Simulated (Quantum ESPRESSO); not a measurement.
# Bands by layer and vacuum level of trilayer T-SnS2, part 5 of 7

How far below the vacuum do the levels of trilayer T-SnS2 lie, and where along the normal do they sit?

Quantum ESPRESSO 7.5; DFT, PBEsol, plane waves, ultrasoft GBRV pseudopotentials, scalar-relativistic (the session's first sound run).

So far. Step 2 (The crystal that the slab is cut from): At this level the gap is 1.37 eV on the k-mesh of the self-consistent run, which can miss the band edges.

**6. Bands by layer (continued)**

States with weight above 0.08 nearest the zero at K of the zone, within the window kept, -7.4 to 5.4 eV (levels that the program groups as degenerate share a row):

```
E (eV)  weight, total  weight, top  weight, middle
 -3.82           1.00         0.12            0.52
 -3.71           2.00         0.43            0.79
 -3.57           1.00         0.27            0.00
 -3.35           1.00         0.16            0.43
 -1.56           2.00         0.33            0.78
 -0.96           2.00         0.56            0.07
 -0.42           2.00         0.29            0.83
  1.83           1.00         0.14            0.44
  2.38           1.00         0.30            0.01
  2.93           1.00         0.17            0.43
```

States with weight above 0.08 nearest the zero at Γ of the zone, within the window kept, -7.4 to 5.4 eV (levels that the program groups as degenerate share a row):

```
E (eV)  weight, total  weight, top  weight, middle
 -1.93           1.00         0.17            0.33
 -1.10           1.00         0.28            0.07
 -0.87           2.00         0.11            1.31
 -0.79           2.00         0.44            0.10
 -0.73           2.00         0.43            0.58
 -0.48           2.00         0.38            1.06
 -0.36           2.00         0.59            0.05
 -0.30           2.00         0.31            0.76
 -0.21           1.00         0.17            0.38
  1.93           1.00         0.20            0.35
```

States with weight above 0.08 nearest the zero at M of the zone, within the window kept, -7.4 to 5.4 eV (levels that the program groups as degenerate share a row):

```
E (eV)  weight, total  weight, top  weight, middle
 -1.98           1.00         0.21            0.35
 -1.21           1.00         0.14            0.39
 -0.81           1.00         0.28            0.05
 -0.80           1.00         0.14            0.51
 -0.79           1.00         0.19            0.35
 -0.56           1.00         0.27            0.01
 -0.36           1.00         0.14            0.43
  1.31           1.00         0.31            0.04
  1.34           1.00         0.17            0.42
  1.58           1.00         0.17            0.48
```

**7. With spin–orbit coupling: self-consistent run**

This step: DFT, PBEsol, plane waves, norm-conserving PseudoDojo pseudopotentials, with spin-orbit coupling (Quantum ESPRESSO 7.5).

Spin–orbit coupling splits and shifts levels of heavy atoms, so the bands are solved again with spinors.

Input file scf.in:

```
&control
  calculation = 'scf'
  prefix = 'pes'
  outdir = './tmp'
  pseudo_dir = './pp'
  tprnfor = .true.
/
&system
  ibrav = 0
  nat = 9
  ntyp = 2
  ecutwfc = 72.0
  ecutrho = 288.0
  occupations = 'smearing'
  nbnd = 102
  smearing = 'fd'
  degauss = 0.00147
  noncolin = .true.
  lspinorb = .true.
/
&electrons
  conv_thr = 5.4e-08
  mixing_beta = 0.3
  electron_maxstep = 120
  mixing_mode = 'local-TF'
/
ATOMIC_SPECIES
S 32.0600 S.upf
Sn 118.7100 Sn.upf
CELL_PARAMETERS angstrom
 3.638999790 0.000000000 0.000000000
 -1.819499890 3.151464790 0.000000000
 0.000000000 0.000000000 29.669998890
ATOMIC_POSITIONS crystal
S 0.333333330 0.666666670 0.737481100
Sn 0.000000000 0.000000000 0.687873520
S 0.666666670 0.333333330 0.638305830
S 0.333333330 0.666666670 0.549509420
Sn 0.000000000 0.000000000 0.500000000
S 0.666666670 0.333333330 0.450490580
S 0.333333330 0.666666670 0.361694170
Sn 0.000000000 0.000000000 0.312126480
S 0.666666670 0.333333330 0.262518900
K_POINTS automatic
12 12 1 0 0 0
```

Started as:

```
$ OMP_NUM_THREADS=1 mpirun -n 4 pw.x -nk 4 -in scf.in > scf.out
```

What it wrote:

```text
[banner, memory and clock lines left out]
Program PWSCF v.7.5 starts

          URL

     Message from routine setup:
     using ibrav=0 with symmetry is DISCOURAGED, use correct ibrav instead

     G-vector sticks info

     bravais-lattice index     =            0
     lattice parameter (alat)  =       6.8767  a.u.
     unit-cell volume          =    2296.1942 (a.u.)^3
     number of atoms/cell      =            9
     number of atomic types    =            2
     number of electrons       =        78.00
     number of Kohn-Sham states=          102
     kinetic-energy cutoff     =      72.0000  Ry
     charge density cutoff     =     288.0000  Ry
     scf convergence threshold =      5.4E-08
     mixing beta               =       0.3000
     number of iterations used =            8  local-TF  mixing
     Exchange-correlation= PBESOL
                           (   1   4  10   8   0   0   0)
     Non magnetic calculation with spin-orbit

     celldm(1)=   6.876713  celldm(2)=   0.000000  celldm(3)=   0.000000
     celldm(4)=   0.000000  celldm(5)=   0.000000  celldm(6)=   0.000000

     crystal axes: (cart. coord. in units of alat)
               a(1) = (   1.000000   0.000000   0.000000 )
               a(2) = (  -0.500000   0.866025   0.000000 )
               a(3) = (   0.000000   0.000000   8.153339 )

     reciprocal axes: (cart. coord. in units 2 pi/alat)
               b(1) = (  1.000000  0.577351 -0.000000 )
               b(2) = (  0.000000  1.154701  0.000000 )
               b(3) = (  0.000000 -0.000000  0.122649 )

     PseudoPot. # 1 for S  read from file:
     ./pp/S.upf
     Pseudo is Norm-conserving + core correction, Zval =  6.0
     Generated using ONCVPSP code by D. R. Hamann
     Using radial grid of 1146 points, 10 beta functions with:
                l(1) =   0
                l(2) =   0
                l(3) =   1
                l(4) =   1
                l(5) =   1
                l(6) =   1
                l(7) =   2
                l(8) =   2
                l(9) =   2
               l(10) =   2

     PseudoPot. # 2 for Sn read from file:
     ./pp/Sn.upf
     Pseudo is Norm-conserving + core correction, Zval = 14.0
     Generated using ONCVPSP code by D. R. Hamann
     Using radial grid of 1648 points, 10 beta functions with:
                l(1) =   0
                l(2) =   0
                l(3) =   1
                l(4) =   1
                l(5) =   1
                l(6) =   1
                l(7) =   2
                l(8) =   2
                l(9) =   2
               l(10) =   2

     atomic species   valence    mass     pseudopotential
     S                 6.00    32.06000     S ( 1.00)
     Sn               14.00   118.71000     Sn( 1.00)

     12 Sym. Ops., with inversion, found

   Cartesian axes

     site n.     atom                  positions (alat units)
         1        S      tau(   1) = (  -0.0000000   0.5773500   6.0129334  )
         2        Sn     tau(   2) = (   0.0000000   0.0000000   5.6084660  )
         3        S      tau(   3) = (   0.5000000   0.2886750   5.2043238  )
         4        S      tau(   4) = (  -0.0000000   0.5773500   4.4803366  )
         5        Sn     tau(   5) = (   0.0000000   0.0000000   4.0766695  )
         6        S      tau(   6) = (   0.5000000   0.2886750   3.6730024  )
         7        S      tau(   7) = (  -0.0000000   0.5773500   2.9490152  )
         8        Sn     tau(   8) = (   0.0000000   0.0000000   2.5448730  )
         9        S      tau(   9) = (   0.5000000   0.2886750   2.1404056  )

     number of k points=    19  Fermi-Dirac smearing, width (Ry)=  0.0015
                       cart. coord. in units 2pi/alat
        k(    1) = (   0.0000000   0.0000000   0.0000000), wk =   0.0069444
        k(    2) = (   0.0000000   0.0962251   0.0000000), wk =   0.0416667
        k(    3) = (   0.0000000   0.1924502   0.0000000), wk =   0.0416667
        k(    4) = (   0.0000000   0.2886753   0.0000000), wk =   0.0416667
        k(    5) = (   0.0000000   0.3849004   0.0000000), wk =   0.0416667
        k(    6) = (   0.0000000   0.4811254   0.0000000), wk =   0.0416667
        k(    7) = (   0.0000000  -0.5773505   0.0000000), wk =   0.0208333
        k(    8) = (   0.0833333   0.1443376   0.0000000), wk =   0.0416667
        k(    9) = (   0.0833333   0.2405627   0.0000000), wk =   0.0833333
        k(   10) = (   0.0833333   0.3367878   0.0000000), wk =   0.0833333
        k(   11) = (   0.0833333   0.4330129   0.0000000), wk =   0.0833333
        k(   12) = (   0.0833333   0.5292380   0.0000000), wk =   0.0833333
        k(   13) = (   0.1666667   0.2886753   0.0000000), wk =   0.0416667
        k(   14) = (   0.1666667   0.3849004   0.0000000), wk =   0.0833333
        k(   15) = (   0.1666667   0.4811254   0.0000000), wk =   0.0833333
        k(   16) = (   0.1666667   0.5773505   0.0000000), wk =   0.0416667
        k(   17) = (   0.2500000   0.4330129   0.0000000), wk =   0.0416667
        k(   18) = (   0.2500000   0.5292380   0.0000000), wk =   0.0833333
        k(   19) = (   0.3333333   0.5773505   0.0000000), wk =   0.0138889

     Dense  grid:   189585 G-vectors     FFT dimensions: (  40,  40, 320)

     Initial potential from superposition of free atoms

     starting charge      77.9955, renormalised to      78.0000

     negative rho (up, down):  2.897E-05 0.000E+00
     Starting wfcs are  102 randomized atomic wfcs

     per-process dynamical memory:   767.8 Mb

     Self-consistent Calculation

     iteration #  1     ecut=    72.00 Ry     beta= 0.30
     Davidson diagonalization with overlap
     ethr =  1.00E-02,  avg # of iterations =  4.5

     Threshold (ethr) on eigenvalues was too large:
     Diagonalizing with lowered threshold

     Davidson diagonalization with overlap
     ethr =  4.62E-04,  avg # of iterations =  2.1

     total energy              =    -604.06658765 Ry
     estimated scf accuracy    <       0.34805869 Ry

     iteration #  2     ecut=    72.00 Ry     beta= 0.30
     Davidson diagonalization with overlap
     ethr =  4.46E-04,  avg # of iterations =  1.3

     total energy              =    -603.98235197 Ry
     estimated scf accuracy    <       0.19654024 Ry

     iteration #  3     ecut=    72.00 Ry     beta= 0.30
     Davidson diagonalization with overlap
     ethr =  2.52E-04,  avg # of iterations =  2.9

     total energy              =    -604.01425730 Ry
     estimated scf accuracy    <       0.00515053 Ry

     iteration #  4     ecut=    72.00 Ry     beta= 0.30
     Davidson diagonalization with overlap
[...]
negative rho (up, down):  1.215E-05 0.000E+00

     total energy              =    -604.01421048 Ry
     estimated scf accuracy    <       0.00000528 Ry

     iteration # 10     ecut=    72.00 Ry     beta= 0.30
     Davidson diagonalization with overlap
     ethr =  6.77E-09,  avg # of iterations =  2.0

     negative rho (up, down):  8.047E-05 0.000E+00

     total energy              =    -604.01421032 Ry
     estimated scf accuracy    <       0.00000312 Ry

     iteration # 11     ecut=    72.00 Ry     beta= 0.30
     Davidson diagonalization with overlap
     ethr =  4.00E-09,  avg # of iterations =  2.0

     negative rho (up, down):  1.253E-04 0.000E+00

     total energy              =    -604.01421115 Ry
     estimated scf accuracy    <       0.00000063 Ry

     iteration # 12     ecut=    72.00 Ry     beta= 0.30
     Davidson diagonalization with overlap
     ethr =  8.12E-10,  avg # of iterations =  2.0

     negative rho (up, down):  4.291E-05 0.000E+00

     total energy              =    -604.01421035 Ry
     estimated scf accuracy    <       0.00000040 Ry

     iteration # 13     ecut=    72.00 Ry     beta= 0.30
     Davidson diagonalization with overlap
     ethr =  5.13E-10,  avg # of iterations =  2.0

     negative rho (up, down):  3.275E-05 0.000E+00

     total energy              =    -604.01421049 Ry
     estimated scf accuracy    <       0.00000026 Ry

     iteration # 14     ecut=    72.00 Ry     beta= 0.30
     Davidson diagonalization with overlap
     ethr =  3.28E-10,  avg # of iterations =  1.0

     negative rho (up, down):  1.234E-05 0.000E+00

     total energy              =    -604.01421030 Ry
     estimated scf accuracy    <       0.00000014 Ry

     iteration # 15     ecut=    72.00 Ry     beta= 0.30
     Davidson diagonalization with overlap
     ethr =  1.80E-10,  avg # of iterations =  2.0

     End of self-consistent calculation

          k = 0.0000 0.0000 0.0000 ( 23791 PWs)   bands (ev):

   -20.1700 -20.1700 -20.1639 -20.1639 -20.1639 -20.1639 -20.1374 -20.1374
   -20.1307 -20.1307 -20.1307 -20.1307 -19.1543 -19.1543 -19.1479 -19.1479
   -19.1479 -19.1479 -19.1043 -19.1043 -19.0977 -19.0977 -19.0977 -19.0977
   -19.0973 -19.0973 -19.0908 -19.0908 -19.0908 -19.0908 -12.6300 -12.6300
   -12.4962 -12.4962 -12.3944 -12.3944 -10.9057 -10.9057 -10.6471 -10.6471
   -10.4438 -10.4438  -4.4591  -4.4591  -3.9228  -3.9228  -3.3347  -3.3347
    -0.5305  -0.5305   0.2842   0.2842   0.4656   0.4656   0.5593   0.5593
     0.5834   0.5834   0.6012   0.6012   0.6775   0.6775   0.7455   0.7455
     0.8936   0.8936   0.9468   0.9468   1.0071   1.0071   1.0566   1.0566
     1.0699   1.0699   1.1159   1.1159   1.2053   1.2053   3.3273   3.3273
     3.8570   3.8570   4.3689   4.3689   4.8087   4.8087   4.8726   4.8726
     4.8851   4.8851   6.1840   6.1840   6.3500   6.3500   6.4879   6.4879
     6.5563   6.5563   6.7329   6.7329   6.8793   6.8793

          k = 0.0000 0.0962 0.0000 ( 23724 PWs)   bands (ev):

   -20.1691 -20.1691 -20.1630 -20.1630 -20.1630 -20.1630 -20.1379 -20.1379
   -20.1312 -20.1312 -20.1312 -20.1312 -19.1531 -19.1531 -19.1467 -19.1467
   -19.1467 -19.1467 -19.1068 -19.1068 -19.1001 -19.1001 -19.1001 -19.1001
   -19.0960 -19.0960 -19.0894 -19.0894 -19.0894 -19.0894 -12.5504 -12.5504
[...]
6.7395   6.7395   6.8146   6.8146   6.9405   6.9405

          k = 0.0000 0.1925 0.0000 ( 23696 PWs)   bands (ev):

[...]
7.1174   7.1174   7.2378   7.2379   7.3923   7.3923

          k = 0.0000 0.2887 0.0000 ( 23680 PWs)   bands (ev):

[...]
7.5765   7.5765   7.7119   7.7119   7.8616   7.8616

          k = 0.0000 0.3849 0.0000 ( 23714 PWs)   bands (ev):

[...]
7.6908   7.6908   7.7600   7.7600   7.8806   7.8806

          k = 0.0000 0.4811 0.0000 ( 23718 PWs)   bands (ev):

[...]
7.4430   7.4430   7.7174   7.7174   7.8034   7.8034

          k = 0.0000-0.5774 0.0000 ( 23654 PWs)   bands (ev):

[...]
7.4849   7.4849   7.4899   7.4899   7.7290   7.7290

          k = 0.0833 0.1443 0.0000 ( 23703 PWs)   bands (ev):

[...]
7.1129   7.1129   7.1516   7.1516   7.1791   7.1791

          k = 0.0833 0.2406 0.0000 ( 23682 PWs)   bands (ev):

[...]
7.4638   7.4638   7.5454   7.5454   7.7505   7.7505

          k = 0.0833 0.3368 0.0000 ( 23687 PWs)   bands (ev):

[...]
7.5289   7.5289   7.7476   7.7476   8.0028   8.0028

          k = 0.0833 0.4330 0.0000 ( 23698 PWs)   bands (ev):

[...]
7.5571   7.5571   7.7433   7.7433   7.9001   7.9001

          k = 0.0833 0.5292 0.0000 ( 23706 PWs)   bands (ev):

[...]
7.5653   7.5654   7.6287   7.6289   7.7896   7.7900

          k = 0.1667 0.2887 0.0000 ( 23713 PWs)   bands (ev):

[...]
7.6106   7.6106   7.9736   7.9736   8.0436   8.0437

          k = 0.1667 0.3849 0.0000 ( 23690 PWs)   bands (ev):

[...]
7.7730   7.7730   7.9515   7.9515   8.0940   8.0940

          k = 0.1667 0.4811 0.0000 ( 23702 PWs)   bands (ev):

[...]
7.6358   7.6358   7.9177   7.9177   8.0688   8.0688

          k = 0.1667 0.5774 0.0000 ( 23676 PWs)   bands (ev):

[...]
7.6347   7.6347   7.8177   7.8177   8.0265   8.0277

          k = 0.2500 0.4330 0.0000 ( 23689 PWs)   bands (ev):

[...]
8.1246   8.1246   8.3477   8.3478   8.4394   8.4396

          k = 0.2500 0.5292 0.0000 ( 23631 PWs)   bands (ev):

[...]
8.2308   8.2308   8.4018   8.4018   8.4941   8.4941

          k = 0.3333 0.5774 0.0000 ( 23619 PWs)   bands (ev):

[...]
-10.0561 -10.0561 -10.0504 -10.0504 -10.0318 -10.0318  -9.9847  -9.9847
    -9.9656  -9.9656  -5.9933  -5.9933  -5.9209  -5.9209  -5.8799  -5.8799
    -2.9852  -2.9852  -2.9012  -2.9012  -2.6819  -2.6819  -2.5914  -2.5914
    -2.4158  -2.4158  -2.3794  -2.3794  -2.2770  -2.2770  -2.1619  -2.1619
    -1.9435  -1.9435  -0.1616  -0.1616  -0.1610  -0.1610   0.4370   0.4370
     0.4421   0.4421   0.9722   0.9722   0.9861   0.9861   3.2293   3.2293
     3.7835   3.7835   4.3313   4.3313   6.6012   6.6012   6.8135   6.8135
     7.2283   7.2283   7.4309   7.4309   7.9590   7.9590   8.1583   8.1583
     8.3610   8.3610   8.7147   8.7147   8.9988   8.9988

     the Fermi energy is     2.2685 ev

!    total energy              =    -604.01421045 Ry
     estimated scf accuracy    <       0.00000002 Ry
     smearing contrib. (-TS)   =      -0.00000000 Ry
     internal energy E=F+TS    =    -604.01421045 Ry

     The total energy is F=E-TS. E is the sum of the following terms:
     one-electron contribution =   -3797.90331519 Ry
     hartree contribution      =    1926.83252598 Ry
     xc contribution           =    -168.85193196 Ry
     ewald contribution        =    1435.90851072 Ry

     convergence has been achieved in  15 iterations

     Forces acting on atoms (cartesian axes, Ry/au):

     atom    1 type  1   force =     0.00000000    0.00000000    0.00405136
     atom    2 type  2   force =     0.00000000    0.00000000    0.00280226
     atom    3 type  1   force =     0.00000000    0.00000000   -0.00095482
     atom    4 type  1   force =     0.00000000   -0.00000000    0.00190014
     atom    5 type  2   force =     0.00000000    0.00000000    0.00000000
     atom    6 type  1   force =     0.00000000   -0.00000000   -0.00190014
     atom    7 type  1   force =     0.00000000    0.00000000    0.00095482
     atom    8 type  2   force =     0.00000000    0.00000000   -0.00280226
     atom    9 type  1   force =     0.00000000    0.00000000   -0.00405136

     Total force =     0.007588     Total SCF correction =     0.000411

     XML data file, charge density, pseudopotentials, collected wavefunctions

                                        0.00s GPU  (     288 calls)
```

Run time: 19 min. Hardware: 4 MPI ranks of Arm Neoverse V1, shared host; 74 min of CPU time.

This step gave:

```
free energy       : -8218.0320 eV
Fermi energy      : 2.268 eV
gap on the k-mesh : 1.303 eV
```

**8. With spin–orbit coupling: planar potential**

pp.x writes the bare plus Hartree potential and average.x takes its planar mean, whose flat part in the vacuum is the vacuum level.

Input file pp.in:

```
&inputpp
  prefix = 'pes'
  outdir = './tmp'
  filplot = 'v.dat'
  plot_num = 11
/
```

Input file average.in:

```
1
v.dat
1.0
400
3
3.779
```

Started as:

```
$ OMP_NUM_THREADS=1 pp.x -in pp.in > pp.out
$ OMP_NUM_THREADS=1 average.x < average.in > average.out
```

What it wrote:

```text
[banner, memory and clock lines left out]
Program POST-PROC v.7.5 starts

          URL

     ./tmp/pes.save/

     IMPORTANT: XC functional enforced from input :
     Exchange-correlation= PBESOL
                           (   1   4  10   8   0   0   0)
     Any further DFT definition will be discarded
     Please, verify this is what you really want

     G-vector sticks info

     Calling punch_plot, plot_num =  11
     Writing data to file  v.dat
     Message from routine chdens:
     namelist plot not found or invalid, exiting
```

Wall time 2 s (1 MPI rank).

Numbers from this step:

```
ionisation potential, upper face                                    : 6.493 eV
upper vacuum level less the lowest empty level (Kohn–Sham affinity) : 5.190 eV
ionisation potential, lower face                                    : 6.493 eV
```

The planar mean, electrostatic potential oscillates, so the rows of the table below give means over windows of 1 Å about each position, cut where the curve ends. Its maxima inside the range that stand out by 2 % of the span (Å: eV): 8.5: -4.68, 10.1: -4.70, 12.0: 5.24, 14.0: -4.74, 15.7: -4.74, 17.7: 5.24, 19.6: -4.70, 21.2: -4.68. Its minima: 7.9: -9.28, 9.3: -12.7, 10.7: -9.34, 13.4: -9.35, 14.8: -12.7, 16.2: -9.35, 19.0: -9.34, 20.4: -12.7, 21.8: -9.28.

From the valence-band maximum. Table of planar mean, electrostatic potential by z; means over each step:

z (Å), planar mean, electrostatic potential (eV) and a bar from the least value:
```
        0        6.5 ##############################
        1        6.5 ##############################
        2        6.5 ##############################
        3        6.5 ##############################
        4        6.5 ##############################
        5        6.5 ##############################
        6        6.3 ##############################
        7        2.0 ######################
        8       -7.2 ######
        9       -9.9 #
       10       -6.9 ######
       11       -4.8 ##########
       12        4.6 ###########################
       13       -3.7 ############
       14       -6.7 #######
       15      -10.4 
       16       -7.1 ######
       17        0.7 ####################
       18        3.2 ########################
       19       -7.1 ######
       20       -8.8 ###
       21       -7.5 #####
       22       -6.2 #######
       23        4.7 ###########################
       24        6.4 ##############################
       25        6.5 ##############################
       26        6.5 ##############################
       27        6.5 ##############################
       28        6.5 ##############################
       29        6.5 ##############################
```

(Part 5 of 7 ends here.)

[Logs are printed without paths, hosts, clocks, repeated set-up lines and the standing remarks that a program may print on its own settings, such as how far it seeks lower states.]

[Hosts, paths, dates, database ids (printed as entryN), source tags and the programs' standing remarks are cut or masked in the printed files.]

[Maps of the electrostatic potential energy from the unnamed code leave out the sawtooth potential of an applied field or a dipole correction, so their vacuum need not be flat; work functions include it.]
